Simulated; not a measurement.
## The substitutional impurity Ta_Si in SiC (P6_3mc) at charge −1

One charge state (−1) of a substitutional impurity in SiC (P6_3mc), run in a cell of 108 host atoms with 1 Si taken out and 1 Ta put in.

Main program and level: unnamed code; plane-wave PAW DFT, r2SCAN; relaxation and single points of a defect supercell at fixed charge in a uniform background.

### 1. The starting structure

The cell holds 108 atoms: 53 Si, 54 C and 1 Ta. Cell: a = 9.236 Å, b = 9.236 Å, c = 15.108 Å, α = 90.0°, β = 90.0°, γ = 120.0°. It derives from SiC (space group P6_3mc). Nearest the centre at fractional (0.667, 0.667, 0.500): Ta101 at 0.00 Å, C71 at 1.89 Å, C107 at 1.89 Å, C59 at 1.89 Å, C104 at 1.89 Å, Si77 at 3.08 Å, Si53 at 3.08 Å, Si5 at 3.08 Å. The cell carries charge −1.

Known beforehand: the electronic dielectric constant, (7.09, 7.09, 7.35), and the static one, (10.43, 10.43, 10.95), computed on the host (DFPT, PBEsol, on the r2SCAN cell), and a cell off the functional's own equilibrium shifts the ionic part.

The cell's shortest repeat is 9.2 Å.

### 2. Relaxation, r2SCAN

Random displacements of about 0.05 Å break the site symmetry at the start, so that the relaxation can reach a distorted minimum if there is one. Forces are taken at one point at (¼, ¼, ¼). The cell holds 1 electron more than the neutral one, with a uniform background that keeps it neutral on the whole.

The input, qm1.relax/input.yaml:

```yaml
crystal:
  lattice:
    - [9.23599493, 0.0, 0.0]
    - [-4.61799746, 7.99860624, 0.0]
    - [0.0, 0.0, 15.1078644]
  atoms:
    - { symbol: Si, position: [0.11111111, 0.22222222, 0.8329854] }
    - { symbol: Si, position: [0.22222222, 0.11111111, 0.3329854] }
[... 2 atom lines left out ...]
    - { symbol: Si, position: [0.0, 0.0, 0.49972248] }
[... 2 atom lines left out ...]
    - { symbol: C, position: [0.0, 0.0, 0.37436694] }
[... 2 atom lines left out ...]
    - { symbol: C, position: [0.22222222, 0.11111111, 0.54152848] }
[... 2 atom lines left out ...]
    - { symbol: Si, position: [0.22222222, 0.44444444, 0.3329854] }
    - { symbol: Si, position: [0.22222222, 0.44444444, 0.66650102] }
[... 7 atom lines left out ...]
    - { symbol: C, position: [0.22222222, 0.44444444, 0.54152848] }
[... 5 atom lines left out ...]
    - { symbol: Si, position: [0.0, 0.66666667, 0.49972248] }
[... 2 atom lines left out ...]
    - { symbol: C, position: [0.0, 0.66666667, 0.37436694] }
    - { symbol: C, position: [0.11111111, 0.88888889, 0.70799668] }
[... 1 atom line left out ...]
    - { symbol: C, position: [0.22222222, 0.77777778, 0.54152848] }
[... 5 atom lines left out ...]
    - { symbol: Si, position: [0.33333333, 0.0, 0.49972248] }
[... 3 atom lines left out ...]
    - { symbol: C, position: [0.44444444, 0.22222222, 0.70799668] }
[... 1 atom line left out ...]
    - { symbol: C, position: [0.55555556, 0.11111111, 0.54152848] }
[... 2 atom lines left out ...]
    - { symbol: Si, position: [0.55555556, 0.44444444, 0.3329854] }
    - { symbol: Si, position: [0.55555556, 0.44444444, 0.66650102] }
[... 1 atom line left out ...]
    - { symbol: Si, position: [0.33333333, 0.33333333, 0.49972248] }
[... 2 atom lines left out ...]
    - { symbol: C, position: [0.33333333, 0.33333333, 0.37436694] }
    - { symbol: C, position: [0.44444444, 0.55555556, 0.70799668] }
    - { symbol: C, position: [0.55555556, 0.44444444, 0.20799668] }
    - { symbol: C, position: [0.55555556, 0.44444444, 0.54152848] }
[... 2 atom lines left out ...]
    - { symbol: Si, position: [0.55555556, 0.77777778, 0.3329854] }
    - { symbol: Si, position: [0.55555556, 0.77777778, 0.66650102] }
[... 1 atom line left out ...]
    - { symbol: Si, position: [0.33333333, 0.66666667, 0.49972248] }
[... 2 atom lines left out ...]
    - { symbol: C, position: [0.33333333, 0.66666667, 0.37436694] }
    - { symbol: C, position: [0.44444444, 0.88888889, 0.70799668] }
    - { symbol: C, position: [0.55555556, 0.77777778, 0.20799668] }
    - { symbol: C, position: [0.55555556, 0.77777778, 0.54152848] }
[... 2 atom lines left out ...]
    - { symbol: Si, position: [0.88888889, 0.11111111, 0.3329854] }
    - { symbol: Si, position: [0.88888889, 0.11111111, 0.66650102] }
[... 1 atom line left out ...]
    - { symbol: Si, position: [0.66666667, 0.0, 0.49972248] }
[... 2 atom lines left out ...]
    - { symbol: C, position: [0.66666667, 0.0, 0.37436694] }
[... 2 atom lines left out ...]
    - { symbol: C, position: [0.88888889, 0.11111111, 0.54152848] }
[... 2 atom lines left out ...]
    - { symbol: Si, position: [0.88888889, 0.44444444, 0.3329854] }
    - { symbol: Si, position: [0.88888889, 0.44444444, 0.66650102] }
[... 1 atom line left out ...]
    - { symbol: Si, position: [0.66666667, 0.33333333, 0.49972248] }
[... 2 atom lines left out ...]
    - { symbol: C, position: [0.66666667, 0.33333333, 0.37436694] }
    - { symbol: C, position: [0.77777778, 0.55555556, 0.70799668] }
[... 1 atom line left out ...]
    - { symbol: C, position: [0.88888889, 0.44444444, 0.54152848] }
[... 2 atom lines left out ...]
    - { symbol: Si, position: [0.88888889, 0.77777778, 0.3329854] }
    - { symbol: Si, position: [0.88888889, 0.77777778, 0.66650102] }
[... 1 atom line left out ...]
    - { symbol: Ta, position: [0.66666667, 0.66666667, 0.49972248] }
[... 2 atom lines left out ...]
    - { symbol: C, position: [0.66666667, 0.66666667, 0.37436694] }
    - { symbol: C, position: [0.77777778, 0.88888889, 0.70799668] }
    - { symbol: C, position: [0.88888889, 0.77777778, 0.20799668] }
    - { symbol: C, position: [0.88888889, 0.77777778, 0.54152848] }
    - { symbol: C, position: [0.77777778, 0.88888889, 0.04152848] }
  host:
    repeats: [3, 3, 1]
    atoms:
      - { symbol: Si, position: [0.33333333, 0.66666667, 0.8329854] }
      - { symbol: Si, position: [0.66666667, 0.33333333, 0.3329854] }
      # ... 10 more atoms of the perfect host
total_charge: -1
basis:
  ecutwfc: 500
  xc_grid: 2
hamiltonian:
  xc: r2scan
  pseudopotentials: { kind: paw, paw: { folder: soft_1 } }
kpoints:
  mp_grid: { grid: [1, 1, 1], shift: [0.25, 0.25, 0.25] }
scf:
  occupations: { method: fixed }
  max_iter: 80
output:
  forces: true
  charged_corrections:
    epsilon: [7.09, 7.09, 7.35]
    static_epsilon: [10.43, 10.43, 10.95]
    defect_position: [0.666667, 0.666667, 0.499722]
relax:
  f_tol: 0.02
  max_steps: 80
  random_displacement: { amplitude: 0.05, seed: 2105 }
checkpoint:
  write: "../qm1.relax.run"
  compress: false
  write_wavefunctions: true
  write_every: 100000
```

Started as:

```console
$ dft run input.yaml --threads 4 --pin off --max-ram 15073MiB --backend cpu --events-out ev --progress --plain --runs-dir out
```

Numbers of over 12 decimals in the logs are rounded to 6 here.

The log of the run:

```text
[... repeated set-up lines and file paths are left out, and long positions are rounded to six places ...]
Engine: dft, aarch64-unknown-linux-gnu
Pseudopotentials: kind: paw
Pseudopotential: Si, paw, valence charge 4, recommended cutoff 500 eV (meta_gga), soft_1/Si.paw
Pseudopotential: C, paw, valence charge 4, recommended cutoff 500 eV (meta_gga), soft_1/C.paw
Pseudopotential: Ta, paw, valence charge 13, recommended cutoff 500 eV (meta_gga), soft_1/Ta.paw
Functional definition: r2SCAN
  parameter k0 = 0.174
  parameter k1 = 0.065
  parameter a1 = 4.9479
  exchange = r2scan_x(k0 = k0, k1 = k1, a1 = a1)
  correlation = r2scan_c
Crystal: 108 atoms, lattice volume = 1116.095 Å³
Basis set: ecut = 500 eV, 28399 PW (Γ), exchange–correlation on 144×144×240 points (8 copies of the dense FFT grid, shifted against one another)
Bands: 329, of which v1, the nominal top of the filled ones, is band 221 counted from 1 (220 counted from 0)
Symmetry: 1 space group operations
k-points: 1
Non-local potential: Si, projectors of the file, l = 0: 2, l = 1: 2, l = 2: 1
Non-local potential: C, projectors of the file, l = 0: 2, l = 1: 2, l = 2: 1
Non-local potential: Ta, projectors of the file, l = 0: 3, l = 1: 2, l = 2: 2, l = 3: 1
PAW form: soft (Blöchl's): semilocal exchange-correlation on the pseudo side does not see the compensation charge
PAW frozen core: Si, regenerated for the run's functional (the file was generated under x = pbe(κ = 0.804, μ = 0.219515), c = pbe(β = 0.066725))
PAW frozen core: C, regenerated for the run's functional (the file was generated under x = pbe(κ = 0.804, μ = 0.219515), c = pbe(β = 0.066725))
PAW frozen core: Ta, regenerated for the run's functional (the file was generated under x = pbe(κ = 0.804, μ = 0.219515), c = pbe(β = 0.066725))
PAW one-centre angular grid: Si, 302 points (default); XC on 160 Gauss nodes
PAW one-centre angular grid: C, 302 points (default); XC on 219 of its mesh's 2255 points in the sphere
PAW one-centre angular grid: Ta, 590 points (default); XC on 160 Gauss nodes
Initial density: superposition of atomic densities (chi_scale 0.1, normalization cell, long waves kept (reshape's long-wave potential 0.39 eV rms))
Initial wavefunctions: pseudopotential atomic-orbital guess
Functional: x = r2scan, c = r2scan; τ floored in thin density (d = 2e-4 eV/Å³)
SCF iter   1: F=—  HF=-57481.983959 eV  |F-HF|=—  |Δ(HF+E_count)|=         —  Δρ=1.33e-1  dr2=2.59e2  dr2_τ=2.83e1  ethr=3.10e-3  ⟨swp⟩=5.0  Hψ=1117  notcnv=0  defer=105
preconditioner: auto → Resta (q_TF=auto, 2.338 Å⁻¹)  ε∞=3.9  [insulator: Δε(μ)=0.127 eV  Ē_g=13.519 eV  n_scr=244 (ndim 8)  ℏωp=23.2 eV  f_vac=0.000  ε∞_Penn≈3.9]
SCF iter   2: F=—  HF=-57419.847943 eV  |F-HF|=—  |Δ(HF+E_count)|=    6.21e1  Δρ=5.00e-2  dr2=2.70e1  dr2_τ=3.28e0  ethr=3.10e-3  ⟨swp⟩=4.0  Hψ=688  notcnv=0  defer=105
SCF iter   3: F=—  HF=-57421.284304 eV  |F-HF|=—  |Δ(HF+E_count)|=    1.44e0  Δρ=2.19e-2  dr2=7.35e0  dr2_τ=7.49e-1  ethr=3.10e-3  ⟨swp⟩=3.0  Hψ=527  notcnv=0  defer=102
SCF iter   4: F=—  HF=-57421.685008 eV  |F-HF|=—  |Δ(HF+E_count)|=   4.01e-1  Δρ=1.04e-2  dr2=2.59e0  dr2_τ=1.58e-1  ethr=1.66e-3  ⟨swp⟩=4.0  Hψ=652  notcnv=0  defer=105
SCF iter   5: F=—  HF=-57421.667031 eV  |F-HF|=—  |Δ(HF+E_count)|=   1.80e-2  Δρ=4.50e-3  dr2=9.07e-1  dr2_τ=1.19e-2  ethr=5.86e-4  ⟨swp⟩=5.0  Hψ=373  notcnv=0  defer=106
SCF iter   6: F=—  HF=-57421.576998 eV  |F-HF|=—  |Δ(HF+E_count)|=   9.00e-2  Δρ=2.08e-3  dr2=1.27e-1  dr2_τ=2.68e-3  ethr=2.05e-4  ⟨swp⟩=3.0  Hψ=344  notcnv=0  defer=106
SCF iter   7: F=—  HF=-57421.563954 eV  |F-HF|=—  |Δ(HF+E_count)|=   1.30e-2  Δρ=5.19e-4  dr2=3.96e-3  dr2_τ=1.21e-4  ethr=2.88e-5  ⟨swp⟩=4.0  Hψ=454  notcnv=0  defer=106
SCF iter   8: F=—  HF=-57421.564255 eV  |F-HF|=—  |Δ(HF+E_count)|=   3.02e-4  Δρ=1.37e-4  dr2=8.63e-4  dr2_τ=2.64e-5  ethr=8.96e-7  ⟨swp⟩=2.0  Hψ=552  notcnv=0  defer=106
SCF iter   9: F=—  HF=-57421.564179 eV  |F-HF|=—  |Δ(HF+E_count)|=   7.61e-5  Δρ=5.45e-5  dr2=7.89e-5  dr2_τ=3.20e-6  ethr=1.95e-7  ⟨swp⟩=3.0  Hψ=331  notcnv=0  defer=106
SCF iter  10: F=-57421.564170 eV  HF=-57421.564173 eV  |F-HF|=3.19e-6  |Δ(HF+E_count)|=   5.99e-6  Δρ=1.35e-5  dr2=4.46e-6  dr2_τ=2.41e-7  ethr=2.26e-9  ⟨swp⟩=4.0  Hψ=1129  notcnv=0
SCF 1 converged in 10 iterations: F = -57421.564170 eV  dr2 = 4.46e-6
  greatest PAW one-centre occupation: 1.000 electrons in one spin orbital (limit 2), on the Ta atom at site 100 (counted from 0), in its partial waves of l = 0
relax step   1: F+E_penalty+E_count = -57421.56417002 eV  Δ(F+E_penalty+E_count) = +0.000e0 eV  max|allowed force component| = 6.281e0 eV/Å  Δτ_max = 0.0000 Å  (10 SCF iters, dr2 threshold 1.00e-5 eV, accepted)
[... the SCF cycles and remarks between the steps are left out from here to the last step ...]
relax step   2: F+E_penalty+E_count = -57425.46016352 eV  Δ(F+E_penalty+E_count) = -3.896e0 eV  max|allowed force component| = 1.072e0 eV/Å  Δτ_max = 0.1352 Å  (7 SCF iters, dr2 threshold 1.00e-4 eV, accepted)
relax step   3: F+E_penalty+E_count = -57426.06811271 eV  Δ(F+E_penalty+E_count) = -6.079e-1 eV  max|allowed force component| = 1.734e0 eV/Å  Δτ_max = 0.2000 Å  (7 SCF iters, dr2 threshold 7.18e-5 eV, accepted)
relax step   4: F+E_penalty+E_count = -57426.26302953 eV  Δ(F+E_penalty+E_count) = -1.949e-1 eV  max|allowed force component| = 1.058e0 eV/Å  Δτ_max = 0.2000 Å  (7 SCF iters, dr2 threshold 1.00e-4 eV, accepted)
relax step   5: F+E_penalty+E_count = -57426.30624007 eV  Δ(F+E_penalty+E_count) = -4.321e-2 eV  max|allowed force component| = 1.107e-1 eV/Å  Δτ_max = 0.0585 Å  (6 SCF iters, dr2 threshold 1.00e-4 eV, accepted)
relax step   6: F+E_penalty+E_count = -57426.30893845 eV  Δ(F+E_penalty+E_count) = -2.698e-3 eV  max|allowed force component| = 2.777e-2 eV/Å  Δτ_max = 0.0056 Å  (7 SCF iters, dr2 threshold 7.66e-7 eV, accepted)
relax step   7: F+E_penalty+E_count = -57426.30956263 eV  Δ(F+E_penalty+E_count) = -6.242e-4 eV  max|allowed force component| = 2.054e-2 eV/Å  Δτ_max = 0.0040 Å  (8 SCF iters, accepted)
SCF iter   1: F=—  HF=-57426.310108 eV  |F-HF|=—  |Δ(HF+E_count)|=         —  Δρ=9.19e-5  dr2=1.65e-4  dr2_τ=6.55e-5  ethr=3.55e-7  ⟨swp⟩=4.0  Hψ=511  notcnv=0  defer=106
SCF iter   2: F=—  HF=-57426.310082 eV  |F-HF|=—  |Δ(HF+E_count)|=   2.65e-5  Δρ=4.24e-5  dr2=3.70e-5  dr2_τ=9.36e-7  ethr=3.74e-8  ⟨swp⟩=2.0  Hψ=461  notcnv=0  defer=102
SCF iter   3: F=—  HF=-57426.309626 eV  |F-HF|=—  |Δ(HF+E_count)|=   4.56e-4  Δρ=2.87e-5  dr2=1.59e-5  dr2_τ=3.05e-7  ethr=8.36e-9  ⟨swp⟩=2.0  Hψ=353  notcnv=0  defer=102
SCF iter   4: F=—  HF=-57426.309625 eV  |F-HF|=—  |Δ(HF+E_count)|=   6.26e-7  Δρ=8.11e-6  dr2=1.79e-6  dr2_τ=1.72e-7  ethr=3.60e-9  ⟨swp⟩=2.0  Hψ=445  notcnv=0  defer=102
SCF iter   5: F=—  HF=-57426.309625 eV  |F-HF|=—  |Δ(HF+E_count)|=   1.92e-8  Δρ=5.39e-6  dr2=7.59e-7  dr2_τ=4.88e-8  ethr=4.06e-10  ⟨swp⟩=2.0  Hψ=447  notcnv=0  defer=102
SCF iter   6: F=-57426.309625 eV  HF=-57426.309625 eV  |F-HF|=2.57e-8  |Δ(HF+E_count)|=   4.85e-9  Δρ=2.27e-6  dr2=8.34e-8  dr2_τ=1.17e-9  ethr=2.26e-11  ⟨swp⟩=3.0  Hψ=935  notcnv=0
SCF 8 converged in 6 iterations: F = -57426.309625 eV  dr2 = 8.34e-8
relax step   8: F+E_penalty+E_count = -57426.30962483 eV  Δ(F+E_penalty+E_count) = -6.221e-5 eV  max|allowed force component| = 7.021e-3 eV/Å  Δτ_max = 0.0011 Å  (6 SCF iters, accepted)
NSCF: frozen V_eff on 1 k-points
the band table was solved once a step of the walk had ended and its energy, with any forces and stress, was formed, with the checks that follow a solve (1722 applications of the Hamiltonian). They found nothing against the state; [...]
iter 1 solved again at ethr=1.89e-11 eV; its pass at ethr=3.10e-3 eV (dr2=8.36e-8 eV) is discarded
SCF iter   1: F=—  HF=-57426.309625 eV  |F-HF|=—  |Δ(HF+E_count)|=         —  Δρ=2.27e-6  dr2=8.31e-8  dr2_τ=1.17e-9  ethr=1.89e-11  ⟨swp⟩=1.0  Hψ=915  notcnv=0
SCF iter   2: F=-57426.309625 eV  HF=-57426.309625 eV  |F-HF|=1.45e-8  |Δ(HF+E_count)|=   8.65e-9  Δρ=1.29e-6  dr2=3.38e-8  dr2_τ=3.88e-9  ethr=1.88e-11  ⟨swp⟩=4.0  Hψ=890  notcnv=0
SCF 9 converged in 2 iterations: F = -57426.309625 eV  dr2 = 3.38e-8
NSCF: frozen V_eff on 1 k-points
the band table was solved once a step of the walk had ended and its energy, with any forces and stress, was formed, with the checks that follow a solve (1057 applications of the Hamiltonian). They found nothing against the state; [...]
SCF converged after 2 iterations
Free energy (F): -57426.309625 eV
Harris-Foulkes:  -57426.309625 eV  (|F-HF|=1.45e-8)
Internal energy: -57426.309625 eV  (E = F + TS)
E sigma→0 (E₀):  -57426.309625 eV
Fermi energy:    12.082562 eV
--- Per-component energies (eV) ---
  E_band       = 1202.839331
  E_kinetic    = 7594.482293
  E_local      = -6297.171253  (includes V_loc(G=0)·N_el)
  E_nonlocal   = 2353.709124
  E_hartree    = 2222.340833
  E_xc         = -5745.091852
  E_vxc        = -6591.460622  (∫ρ·V_xc dr)
  E_paw        = -41290.835906  (= ΣΔE_a)
  E_vpaw       = -609.472207  (= ΣTr[D̂ρ^β])
  E_aug_tail   = 0.000844  (compensation charges beyond the density's cutoff)
  E_vtau       = 308.064446  (kinetic-family band-sum trace: ∫τ·v_τ [+ j·A + Jᵃ·Aᵃ] dr)
  E_ewald      = -16257.598425
  E_core_change = -6.145282  (= ΣΔE_core)
  E_smearing   = -0.000000  (= −TS)
  E_closure    = 0.000000  (closes the sum)
  E_deformation_potential = -18.294778  (in the stress; not in F)
  Σ components = -57426.309625   (vs F -57426.309625, Δ=0.00e0)
--- Forces (eV/Å), atoms counted from 1 ---
  atom   1  Si     0.00026175     0.00045660    -0.00110602
  atom   2  Si    -0.00005493     0.00031983     0.00047328
  [... 2 atoms left out ...]
  atom   5  Si    -0.00056014     0.00055379    -0.00316840
  [... 47 atoms left out ...]
  atom  53  Si    -0.00024227     0.00060518    -0.00335569
  [... 5 atoms left out ...]
  atom  59  C      0.00098287    -0.00154669     0.00151109
  [... 5 atoms left out ...]
  atom  65  Si     0.00128864    -0.00064842    -0.00394419
  [... 5 atoms left out ...]
  atom  71  C      0.00038890     0.00224997    -0.00085950
  [... 5 atoms left out ...]
  atom  77  Si    -0.00070128    -0.00192741    -0.00362284
  [... 11 atoms left out ...]
  atom  89  Si    -0.00114271    -0.00037711    -0.00191055
  [... 11 atoms left out ...]
  atom 101  Ta    -0.00164348     0.00099241     0.00506213
  [... 2 atoms left out ...]
  atom 104  C     -0.00009861     0.00069340    -0.00762095
  [... 2 atoms left out ...]
  atom 107  C     -0.00215472    -0.00219691    -0.00294246
  [... 1 atom left out ...]
  max |Σ_I F_I| component: 5.65e-2 eV/Å
--- Charged-cell corrections in eV (Makov–Payne, q = -1.000 e, ε = [10.430, 10.430, 10.950]) ---
  F (periodic)     = -57426.309625  (uncorrected; the corrections below are reported, never added to it)
  E_corr1          = +0.166523  (monopole, q²α_M/2ε̄L, of the cell on which ε is isotropic)
  F Makov-Payne    = -57426.143102  (F + E_corr1; no measured alignment; for a localised charge, not one spread in a band: unchecked)
  no potential alignment in this run, which stands beside a crystal: run the host's input off dft write-host-input, and read the two finished runs by dft place-levels (neither reads a slab, a wire or a sheet, whose cell leaves a vacuum)
--- Band table (eV) ---
  k-point 0: bands = ["-59.0311", "-25.1881", "-25.0556", "-25.0171", [... 321 left out ...] "18.2623", "18.2931", "18.3287", "18.3546"]
--- Relaxed structure (8 steps of the walk, 8 accepted, 0 SCFs on fresh bases) ---
  F+E_penalty+E_count = -57426.30962483 eV   max|allowed force component| = 7.021e-3 eV/Å
  atoms:
    - { symbol: Si, position: [0.113547, 0.222160, 0.832694] }
    - { symbol: Si, position: [0.220091, 0.110651, 0.332309] }
    [... 2 atoms left out ...]
    - { symbol: Si, position: [0.001151, -1.7316836526893675e-5, 0.499845] }
    [... 47 atoms left out ...]
    - { symbol: Si, position: [0.328613, 0.329088, 0.500009] }
    [... 5 atoms left out ...]
    - { symbol: C, position: [0.545697, 0.425494, 0.546074] }
    [... 5 atoms left out ...]
    - { symbol: Si, position: [0.329347, 0.666439, 0.499892] }
    [... 5 atoms left out ...]
    - { symbol: C, position: [0.547451, 0.787850, 0.545787] }
    [... 5 atoms left out ...]
    - { symbol: Si, position: [0.666123, 0.003513, 0.500301] }
    [... 11 atoms left out ...]
    - { symbol: Si, position: [0.666856, 0.331788, 0.499407] }
    [... 11 atoms left out ...]
    - { symbol: Ta, position: [0.657231, 0.660796, 0.499451] }
    [... 2 atoms left out ...]
    - { symbol: C, position: [0.665779, 0.668087, 0.364457] }
    [... 2 atoms left out ...]
    - { symbol: C, position: [0.901604, 0.783761, 0.544477] }
    [... 1 atom left out ...]
```

It took 4.9 min on 4 threads of Arm Neoverse V1, shared host; peak memory 3.1 GiB.

The steps of the relaxation:

```tsv
step	energy less that of the first step (eV)	largest force component (eV/Å)
1	0.0000	6.2806
2	-3.8960	1.0720
3	-4.5039	1.7339
4	-4.6989	1.0583
5	-4.7421	0.1107
6	-4.7448	0.0278
7	-4.7454	0.0205
8	-4.7455	0.0070
```

The atoms that moved most (Å, from the sites as typed, ahead of the random displacement, the mean shift of all atoms taken out):

```tsv
atom	dx	dy	dz	length
C59	-0.008	-0.153	0.070	0.169
C71	-0.126	0.079	0.066	0.162
C104	-0.019	0.010	-0.148	0.150
C107	0.086	0.046	0.046	0.108
Ta101	-0.064	-0.048	-0.002	0.081
Si62	-0.039	0.011	-0.040	0.057
Si50	-0.025	-0.021	-0.040	0.051
Si53	-0.028	-0.035	0.006	0.046
```

The largest force component ends at 0.0070 eV/Å, within the tolerance of 0.02 eV/Å. The energy fell by 4.75 eV, counted from the randomly displaced start.

Neighbours of Ta101 at the end:

```tsv
atom	distance (Å)
C59	2.010
C71	2.021
C104	2.041
C107	2.070
Si53	3.049
Si65	3.055
Si89	3.084
Si51	3.096
Si50	3.098
Si63	3.106
Si62	3.119
Si77	3.125
Si29	3.131
Si99	3.154
Si5	3.155
```

[end of part 1 of 2]

[Logs are printed without paths, hosts, clocks, repeated set-up lines and the standing remarks that a program may print on its own settings, such as how far it seeks lower states.]

[Hosts, paths, dates, database ids (printed as entryN), source tags and the programs' standing remarks are cut or masked in the printed files.]

[A defect's name tells the site on which it was built; relaxed atoms can leave that site.]

[For some hosts the program warned that the k-mesh of the response run may be too coarse for force constants and the static dielectric constant; such warnings are not shown here.]
